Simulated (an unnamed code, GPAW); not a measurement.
# SrHg2N2 (model structure): what the settings do to the optical spectrum

Aim: to see which settings the spectrum of SrHg2N2 (model structure) depends on. The structure is a model built here, which may or may not match a known phase. It was built so: All Cd replaced by Hg and P replaced by N in the P-3m1 structure of SrCd2P2. The cell is first relaxed with the unnamed code.

Main program and level: GPAW 26.7.0; DFT, RPBE, plane-wave PAW (GPAW data sets), scalar-relativistic, RPA, optical limit.

## 1. Starting point

The structure is trigonal, space group P-3m1 (No. 164). The conventional cell has a = 3.819 Å, b = 3.819 Å, c = 6.405 Å, α = 90.00°, β = 90.00°, γ = 120.00°. Hg has 4 N at 2.32 to 2.44 Å nearest. Nearest to Sr lie 6 N at 2.74 Å. N has 4 Hg at 2.32 to 2.44 Å and 3 Sr at 2.74 Å nearest. All Cd replaced by Hg and P replaced by N in the P-3m1 structure of SrCd2P2. Farther neighbours and most contacts between anions are not listed.

## 2. Relaxation

Spectra hang on bond lengths, so the cell is first brought to its minimum.

This step: DFT, RPBE, plane-wave PAW, default files, scalar-relativistic, relaxation (unnamed code).

Input file input.yaml:

```yaml
crystal:
  lattice:
    - [3.8191165968, 0.0, 0.0]
    - [-1.9095582984, 3.3074519928, 0.0]
    - [0.0, 0.0, 6.40519757]
  atoms:
    - { symbol: Hg, position: [0.6666666667, 0.3333333333, 0.36512872] }
    - { symbol: Hg, position: [0.3333333333, 0.6666666667, 0.63487128] }
    - { symbol: Sr, position: [0.0, 0.0, 0.0] }
    - { symbol: "N", position: [0.3333333333, 0.6666666667, 0.25432521] }
    - { symbol: "N", position: [0.6666666667, 0.3333333333, 0.74567479] }
kpoints:
  mp_grid: { grid: [7, 7, 4] }
scf:
  occupations: { method: fermi_dirac, width: 0.05 }
hamiltonian:
  xc: rpbe
output:
  forces: true
  stress: true
relax:
  f_tol: 0.02
  max_steps: 50
  cell: {}
```

The run is started by

```bash
> dft run input.yaml --threads 1 --pin off --max-ram 4096MiB --backend cpu --events-out ev --progress --plain --runs-dir out
```

Numbers of over 12 decimals in the logs are rounded to 6 here.

Log:

```text
Engine: dft, aarch64-unknown-linux-gnu
Pseudopotentials: kind: paw
Pseudopotential: Hg, paw, valence charge 20, recommended cutoff 420 eV (normal), Hg.paw
Pseudopotential: Sr, paw, valence charge 10, recommended cutoff 420 eV (normal), Sr.paw
Pseudopotential: N, paw, valence charge 5, recommended cutoff 420 eV (normal), N.paw
Functional definition: RPBE
  parameter kappa = 0.804
[...]
cell:  # Å, volume = 93.2350 Å³
    - [3.914072, 0.0, 0]
    - [-1.957036, 3.389686, 0]
    - [0, 0, 7.027336]
  atoms:
    - { symbol: Hg, position: [0.666667, 0.333333, 0.343356] }
    - { symbol: Hg, position: [0.333333, 0.666667, 0.656644] }
    - { symbol: Sr, position: [0, 0, 4.3332895374886796e-19] }
    - { symbol: N, position: [0.333333, 0.666667, 0.226234] }
    - { symbol: N, position: [0.666667, 0.333333, 0.773766] }
[key lines of the parts left out:]
SCF converged after 7 iterations
Free energy (F): -31975.927115 eV
Fermi energy:    11.320058 eV
P = ⅓ Tr σ = 0.0228 GPa (0.228 kbar)
```

The job ended after 50 s (1 thread of Arm Neoverse V1, shared host; peak memory 0.4 GiB).

The steps of the relaxation:

| step | energy less that of the first step (eV) | largest force component (eV/Å) | pressure (GPa) | volume (Å³) |
| --- | --- | --- | --- | --- |
| 1 | 0.0000 | 1.4341 | 16.49 | 80.91 |
| 2 | -0.7240 | 0.3185 | -0.16 | 92.81 |
| 3 | -0.7674 | 0.1529 | -0.06 | 92.42 |
| 4 | -0.7904 | 0.1328 | 0.10 | 92.04 |
| 5 | -0.7958 | 0.0519 | -0.02 | 92.40 |
| 6 | -0.7965 | 0.0098 | 0.04 | 92.48 |
| 7 | -0.7964 | 0.0064 | -0.05 | 92.59 |
| 8 | -0.7965 | 0.0001 | 0.00 | 92.52 |
| 9* | -0.8277 | 0.0012 | 0.42 | 92.52 |
| 10 | -0.8282 | 0.0103 | -0.11 | 93.34 |
| 11 | -0.8285 | 0.0115 | 0.02 | 93.24 |
| 12* | -0.8294 | 0.0112 | 0.02 | 93.24 |

Relaxation steps marked * repeat the geometry before them on a plane-wave basis chosen anew for their cell, so energy and pressure can jump there. Relaxation step 7 was tried and not accepted.

The run keeps the 12 symmetry operations that it works with, so distortions that break them were not tested.

| conventional cell, symmetrised | before | after | change |
| --- | --- | --- | --- |
| a (Å) | 3.819 | 3.914 | +2.5 % |
| b (Å) | 3.819 | 3.914 | +2.5 % |
| c (Å) | 6.405 | 7.027 | +9.7 % |
| volume (Å³/atom) | 16.18 | 18.65 | +15.2 % |

The atoms that moved most (Å, as changes of fractional coordinates times the final cell):

| atom | dx | dy | dz | length |
| --- | --- | --- | --- | --- |
| N5 | 0.000 | 0.000 | 0.197 | 0.197 |
| N4 | 0.000 | 0.000 | -0.197 | 0.197 |
| Hg2 | 0.000 | 0.000 | 0.153 | 0.153 |
| Hg1 | 0.000 | 0.000 | -0.153 | 0.153 |

Final coordinates:

```xyz
5
Lattice="3.9141 0.0000 0.0000 -1.9570 3.3897 0.0000 0.0000 0.0000 7.0273" Properties=species:S:1:pos:R:3 pbc="T T T"
Hg    1.9570    1.1299    2.4129
Hg    0.0000    2.2598    4.6145
Sr    0.0000    0.0000    0.0000
N     0.0000    2.2598    1.5898
N     1.9570    1.1299    5.4375
```

The relaxation ends with a largest force component of 0.011 eV/Å and a pressure of 0.02 GPa.

## 3. Ground state

The self-consistent density comes first; it also tells whether there is a gap, which decides the occupations and the need for a Drude term.

This step: DFT, RPBE, plane-wave PAW (GPAW data sets), scalar-relativistic, ground state (GPAW 26.7.0).

Input file gs.py:

```python
from ase import Atoms
from ase.dft.bandgap import bandgap
from gpaw import GPAW, PW, FermiDirac

atoms = Atoms(['Hg', 'Hg', 'Sr', 'N', 'N'],
              cell=[[3.914072202170, 0.000000000000, 0.000000000000],
                    [-1.957036101085, 3.389685959326, 0.000000000000],
                    [0.000000000000, 0.000000000000, 7.027336388600]],
              scaled_positions=[[0.666666666667, 0.333333333333, 0.343355922300],
                                [0.333333333333, 0.666666666667, 0.656644077700],
                                [0.000000000000, 0.000000000000, 0.000000000000],
                                [0.333333333333, 0.666666666667, 0.226234084700],
                                [0.666666666667, 0.333333333333, 0.773765915300]],
              pbc=[True, True, True])
atoms.calc = GPAW(mode=PW(500), xc='RPBE', kpts={'size': (7, 7, 3), 'gamma': True},
                  occupations=FermiDirac(0.05), maxiter=150, txt='gs.txt')
print('energy (eV)', atoms.get_potential_energy())
print('Fermi level (eV)', atoms.calc.get_fermi_level())
print('valence electrons', atoms.calc.get_number_of_electrons())
print('gap (eV)', bandgap(atoms.calc, output=None)[0])
print('direct gap (eV)', bandgap(atoms.calc, direct=True, output=None)[0])
atoms.calc.write('gs.gpw')
```

The run is started by

```bash
> OMP_NUM_THREADS=1 python gs.py
```

Log:

```text
__  _  _
 | _ |_)|_||  |
 |__||  | ||/\| - 26.7.0

Versions:
  Python: 3.12.14
  ASE:    3.29.0
  Numpy:  2.5.5
  Scipy:  1.18.1
  Libxc:  7.0.0

Input parameters:
  mode=PW(ecut=500.0),
  kpts=MonkhorstPack(size=(7, 7, 3), gamma=True),
  maxiter=150,
  occupations=Occupations(name='fermi-dirac', width=0.05, fixmagmom=False),
  xc=XC(name='RPBE')

Diagonalizing LCAO Hamiltonian
Converting LCAO to pw mode

[...]
|          0 |       -56.529 |     2.000 |
|        ... |               |           |
|         19 |        -0.002 |     2.000 |
|         20 |         0.488 |     2.000 |
[...]
|         34 |        15.493 |     0.000 |
|        ... |               |           |
|         36 |        15.505 |     0.000 |

No gap
No difference between direct/indirect transitions

--- standard output ---
energy (eV) -15.270718
Fermi level (eV) 6.377144
valence electrons 56.0
gap (eV) 0.0
direct gap (eV) 0.0
[key lines of the parts left out:]
Converged in 11 steps
Free energy:     -15.272723
dipole moment: (-7.695915, -13.329715, -27.634534)  # |e|*Ang
```

This step gave:

| Item | Value |
| --- | --- |
| energy | -15.27 eV |
| Fermi energy | 6.377 eV |
| electrons | 56 |

There are states at the Fermi level within the smearing, so the occupations stay smeared and the carriers get a Drude term.

## 4. Bands for the response

At the fixed density, many empty bands are solved on the mesh of the response, since the spectrum sums over them.

This step: DFT, RPBE, plane-wave PAW (GPAW data sets), scalar-relativistic, bands at fixed density (GPAW 26.7.0).

Input file nscf.py:

```python
from ase.dft.bandgap import bandgap
from gpaw import GPAW, FermiDirac

calc = GPAW('gs.gpw').fixed_density(kpts={'size': (10, 10, 6), 'gamma': True}, nbands=66, convergence={'bands': 60},
                                    occupations=FermiDirac(0.05), txt='nscf.txt')
print('gap (eV)', bandgap(calc, output=None)[0])
print('direct gap (eV)', bandgap(calc, direct=True, output=None)[0])
print('top band over the Fermi level (eV)', min(calc.get_eigenvalues(kpt=k)[59] for k in range(len(calc.get_ibz_k_points()))) - calc.get_fermi_level())
calc.write('full.gpw', mode='all')
```

The run is started by

```bash
> OMP_NUM_THREADS=1 python nscf.py
```

Log:

```text
Diagonalizing LCAO Hamiltonian
Converting LCAO to pw mode
convergence criteria:
- Maximum integral of absolute [eigenst]ate change: 4e-08 eV^2 / valence electron
maximum number of iterations: 150

SCF iterations
|iter     |      energy | eigst |  dens |
|iter:   1||             | +3.00 |       |
|iter:   2||             | +1.74 |       |
|iter:   3||             | +0.52 |       |
[...]
|iter:  12||             | -6.76 |       |
|iter:  13||             | -7.36 |       |
|iter:  14||             | -7.82c|       |
SCF steps: 14
  __  _  _
 | _ |_)|_||  |
 |__||  | ||/\| - 26.7.0

Versions:
  Python: 3.12.14
  ASE:    3.29.0
  Numpy:  2.5.5
  Scipy:  1.18.1
  Libxc:  7.0.0

Input parameters:
  mode=PW(ecut=500.0),
  convergence={'bands': 60},
  gpts=array([21, 21, 40]),
  kpts=MonkhorstPack(size=(10, 10, 6), gamma=True),
  maxiter=150,
  nbands=66,
  occupations=Occupations(name='fermi-dirac', width=0.05, fixmagmom=False),
  parallel={},
  xc=XC(name='RPBE')

--- standard output ---
gap (eV) 0.0
direct gap (eV) 0.0
top band over the Fermi level (eV) 22.467191
```

## 5. Dielectric function, RPA

Transitions between filled and empty bands, summed over the zone, give the optical response, so mesh, band count and broadening shape it.

The induced potential is part of this response.

This step: DFT, RPBE, plane-wave PAW (GPAW data sets), scalar-relativistic, RPA, optical limit (GPAW 26.7.0).

Input file df.py:

```python
from gpaw.response.df import DielectricFunction

df = DielectricFunction('full.gpw', frequencies={'type': 'nonlinear', 'domega0': 0.03, 'omega2': 8},
                        ecut=50,
                        eta=0.1,
                        nbands=60,
                        rate=0.1,
                        txt='df.txt')
for direction in ['x', 'z']:
    df.get_dielectric_function(xc='RPA', direction=direction, filename=f'df_{direction}.csv')
```

The run is started by

```bash
> OMP_NUM_THREADS=1 python df.py
```

Log:

```text
Using integrator: PointIntegrator
NonLinearFrequencyDescriptor(from 0.000 to 88.070 eV, 529 points)
Nonperiodic BCs:  [False False False]
Using integrator: PointIntegrator
NonLinearFrequencyDescriptor(from 0.000 to 88.070 eV, 529 points)
Nonperiodic BCs:  [False False False]
Using integrator: PointIntegrator

Calculating chi0 body with:
    Ground state adapter containing:
    Number of spins: 1
    Number of kpoints: 600
    Number of irreducible kpoints: 72
    Number of completely occupied states: 24
    Number of partially occupied states: 29

[...]
Integral kind: spectral function wings

Calculating drude chi0 with:
    Number of frequency points:529
    Plasma frequency decay rate: 0.1 eV

    Ground state adapter containing:
    Number of spins: 1
    Number of kpoints: 600
    Number of irreducible kpoints: 72
    Number of completely occupied states: 24
    Number of partially occupied states: 29

Symmetries of q_c:
    Direct symmetries (Uq -> q): 12
    Indirect symmetries (TUq -> q): 0
In total 12 allowed symmetries.

72 groups of equivalent kpoints. 88.0% reduction.

Integral kind: intraband
Plasma frequency:
[[0.51-0.j 0.  +0.j 0.  +0.j]
 [0.  +0.j 0.51-0.j 0.  -0.j]
 [0.  +0.j 0.  -0.j 0.29+0.j]]
```

Read-outs, printed or worked out from the files:

```
centre of weight of the strongest loss peak in the window : 14.46 eV
```

The Im ε has structure finer than the step of the table below, so its rows give means over 1 eV, whole bins alone (the curve runs from 0.305 to 19.9 eV). Peaks (eV: height): E ∥ x 0.7: 13.7, 1.1: 10.9, 2.2: 9.86, 4.4: 10.6; E ∥ z 0.7: 12.0, 2.0: 9.37, 3.3: 5.10, 4.9: 7.26, 7.4: 5.40.

Sum at mesh points, not converged in k. The Im ε by photon energy; means over each step:

| photon energy (eV) | E ∥ x | E ∥ z |
| --- | --- | --- |
| 1 | 10.7 | 8.57 |
| 2 | 8.51 | 7.72 |
| 3 | 5.22 | 4.47 |
| 4 | 7.95 | 4.00 |
| 5 | 7.44 | 6.56 |
| 6 | 4.17 | 4.13 |
| 7 | 3.88 | 4.84 |
| 8 | 3.34 | 3.74 |
| 9 | 2.59 | 2.28 |
| 10 | 1.86 | 2.19 |
| 11 | 1.90 | 1.75 |
| 12 | 1.31 | 1.52 |
| 13 | 0.941 | 1.13 |
| 14 | 0.749 | 0.882 |
| 15 | 0.602 | 0.765 |
| 16 | 0.538 | 0.710 |
| 17 | 0.600 | 0.726 |
| 18 | 0.567 | 0.711 |
| 19 | 0.671 | 0.679 |

## 6. Fewer bands

The geometry of step 5 again, with the band count changed.

How many empty bands does the window need?

df.py: that of step 5 with these lines changed.

```diff
@@ -5,6 +5,6 @@
                         eta=0.1,
-                        nbands=60,
+                        nbands=38,
                         rate=0.1,
                         txt='df.txt')
-for direction in ['x', 'z']:
+for direction in ['x']:
     df.get_dielectric_function(xc='RPA', direction=direction, filename=f'df_{direction}.csv')
```

The run is started by

```bash
> OMP_NUM_THREADS=1 python df.py
```

Log:

```text
Using integrator: PointIntegrator
NonLinearFrequencyDescriptor(from 0.000 to 72.933 eV, 510 points)
Nonperiodic BCs:  [False False False]
Using integrator: PointIntegrator
NonLinearFrequencyDescriptor(from 0.000 to 72.933 eV, 510 points)
Nonperiodic BCs:  [False False False]
Using integrator: PointIntegrator

Calculating chi0 body with:
    Ground state adapter containing:
    Number of spins: 1
    Number of kpoints: 600
    Number of irreducible kpoints: 72
    Number of completely occupied states: 24
    Number of partially occupied states: 29

[...]
Integral kind: spectral function wings

Calculating drude chi0 with:
    Number of frequency points:510
    Plasma frequency decay rate: 0.1 eV

    Ground state adapter containing:
    Number of spins: 1
    Number of kpoints: 600
    Number of irreducible kpoints: 72
    Number of completely occupied states: 24
    Number of partially occupied states: 29

Symmetries of q_c:
    Direct symmetries (Uq -> q): 12
    Indirect symmetries (TUq -> q): 0
In total 12 allowed symmetries.

72 groups of equivalent kpoints. 88.0% reduction.

Integral kind: intraband
Plasma frequency:
[[0.51-0.j 0.  +0.j 0.  +0.j]
 [0.  +0.j 0.51-0.j 0.  -0.j]
 [0.  +0.j 0.  -0.j 0.29+0.j]]
```

The runs together. Im ε against photon energy; read off at these points:

| photon energy (eV) | base run | fewer bands |
| --- | --- | --- |
| 0.50 | 11.2 | 11.2 |
| 0.65 | 13.7 | 13.6 |
| 1.00 | 9.30 | 9.26 |
| 1.14 | 10.9 | 10.8 |
| 1.50 | 7.77 | 7.71 |
| 1.66 | 9.19 | 9.10 |
| 2.00 | 8.56 | 8.50 |
| 2.24 | 9.85 | 9.76 |
| 2.50 | 6.58 | 6.53 |
| 3.00 | 4.51 | 4.46 |
| 3.50 | 5.26 | 5.21 |
| 4.00 | 8.03 | 7.93 |
| 4.38 | 10.6 | 10.5 |
| 4.50 | 9.56 | 9.58 |
| 5.00 | 7.73 | 7.86 |
| 5.50 | 5.26 | 5.38 |
| 6.00 | 4.25 | 4.38 |
| 6.50 | 3.72 | 3.83 |
| 7.00 | 4.15 | 4.32 |
| 7.50 | 3.61 | 3.75 |
| 8.00 | 3.32 | - |
| 8.50 | 2.73 | - |
| 9.00 | 2.66 | - |
| 9.50 | 2.23 | - |
| 10.00 | 1.85 | - |
| 10.50 | 1.67 | - |
| 11.00 | 2.16 | - |
| 11.50 | 1.67 | - |
| 12.00 | 1.26 | - |
| 12.50 | 1.00 | - |
| 13.00 | 0.900 | - |
| 13.50 | 0.837 | - |
| 14.00 | 0.697 | - |
| 14.50 | 0.709 | - |
| 15.00 | 0.595 | - |
| 15.50 | 0.535 | - |
| 16.00 | 0.535 | - |
| 16.50 | 0.546 | - |
| 17.00 | 0.620 | - |
| 17.50 | 0.571 | - |
| 18.00 | 0.582 | - |
| 18.50 | 0.590 | - |
| 19.00 | 0.693 | - |
| 19.50 | 0.664 | - |

## 7. Broadening, 0.5 eV

Only the lines' width or shape changes, not the transitions.

df.py: that of step 6 with these lines changed.

```diff
@@ -4,4 +4,4 @@
                         ecut=50,
-                        eta=0.1,
-                        nbands=38,
+                        eta=0.5,
+                        nbands=60,
                         rate=0.1,
```

The run is started by

```bash
> OMP_NUM_THREADS=1 python df.py
```

Log:

```text
Using integrator: PointIntegrator
NonLinearFrequencyDescriptor(from 0.000 to 88.070 eV, 529 points)
Nonperiodic BCs:  [False False False]
Using integrator: PointIntegrator
NonLinearFrequencyDescriptor(from 0.000 to 88.070 eV, 529 points)
Nonperiodic BCs:  [False False False]
Using integrator: PointIntegrator

Calculating chi0 body with:
    Ground state adapter containing:
    Number of spins: 1
    Number of kpoints: 600
    Number of irreducible kpoints: 72
    Number of completely occupied states: 24
    Number of partially occupied states: 29

[...]
Integral kind: spectral function wings

Calculating drude chi0 with:
    Number of frequency points:529
    Plasma frequency decay rate: 0.1 eV

    Ground state adapter containing:
    Number of spins: 1
    Number of kpoints: 600
    Number of irreducible kpoints: 72
    Number of completely occupied states: 24
    Number of partially occupied states: 29

Symmetries of q_c:
    Direct symmetries (Uq -> q): 12
    Indirect symmetries (TUq -> q): 0
In total 12 allowed symmetries.

72 groups of equivalent kpoints. 88.0% reduction.

Integral kind: intraband
Plasma frequency:
[[0.51-0.j 0.  +0.j 0.  +0.j]
 [0.  +0.j 0.51-0.j 0.  -0.j]
 [0.  +0.j 0.  -0.j 0.29+0.j]]
```

The Im ε has structure finer than the step of the table below, so its rows give means over 0.5 eV, whole bins alone (the curve runs from 0.305 to 19.9 eV). Peaks (eV: height): base run 0.65: 13.7, 1.14: 10.9, 2.24: 9.86, 4.38: 10.6; broadening, 0.5 eV 0.75: 8.06, 4.42: 7.41.

The runs together. Table of Im ε by photon energy; means over each step:

| photon energy (eV) | base run | broadening, 0.5 eV |
| --- | --- | --- |
| 1.0 | 10.5 | 7.95 |
| 1.5 | 9.00 | 7.56 |
| 2.0 | 8.73 | 7.17 |
| 2.5 | 6.83 | 6.30 |
| 3.0 | 4.77 | 5.56 |
| 3.5 | 5.74 | 5.90 |
| 4.0 | 7.98 | 6.85 |
| 4.5 | 9.50 | 7.33 |
| 5.0 | 7.75 | 6.51 |
| 5.5 | 5.15 | 5.25 |
| 6.0 | 4.12 | 4.37 |
| 6.5 | 3.75 | 3.94 |
| 7.0 | 4.01 | 3.75 |
| 7.5 | 3.57 | 3.48 |
| 8.0 | 3.37 | 3.20 |
| 8.5 | 2.84 | 2.85 |
| 9.0 | 2.65 | 2.56 |
| 9.5 | 2.22 | 2.26 |
| 10.0 | 1.83 | 1.98 |
| 10.5 | 1.69 | 1.84 |
| 11.0 | 2.03 | 1.81 |
| 11.5 | 1.71 | 1.63 |
| 12.0 | 1.29 | 1.37 |
| 12.5 | 1.05 | 1.16 |
| 13.0 | 0.930 | 1.02 |
| 13.5 | 0.850 | 0.911 |
| 14.0 | 0.724 | 0.816 |
| 14.5 | 0.691 | 0.743 |
| 15.0 | 0.594 | 0.676 |
| 15.5 | 0.539 | 0.629 |
| 16.0 | 0.537 | 0.609 |
| 16.5 | 0.556 | 0.612 |
| 17.0 | 0.617 | 0.625 |
| 17.5 | 0.582 | 0.620 |
| 18.0 | 0.570 | 0.616 |
| 18.5 | 0.594 | 0.636 |
| 19.0 | 0.689 | 0.673 |
| 19.5 | 0.675 | 0.689 |

(Part 1 of 2 ends here.)

[Machine, clock and banner lines and Python warnings are left out of the logs.]

[Logs are printed without paths, hosts, clocks, repeated set-up lines and the standing remarks that a program may print on its own settings, such as how far it seeks lower states.]

[Hosts, paths, dates, database ids (printed as entryN), source tags and the programs' standing remarks are cut or masked in the printed files.]
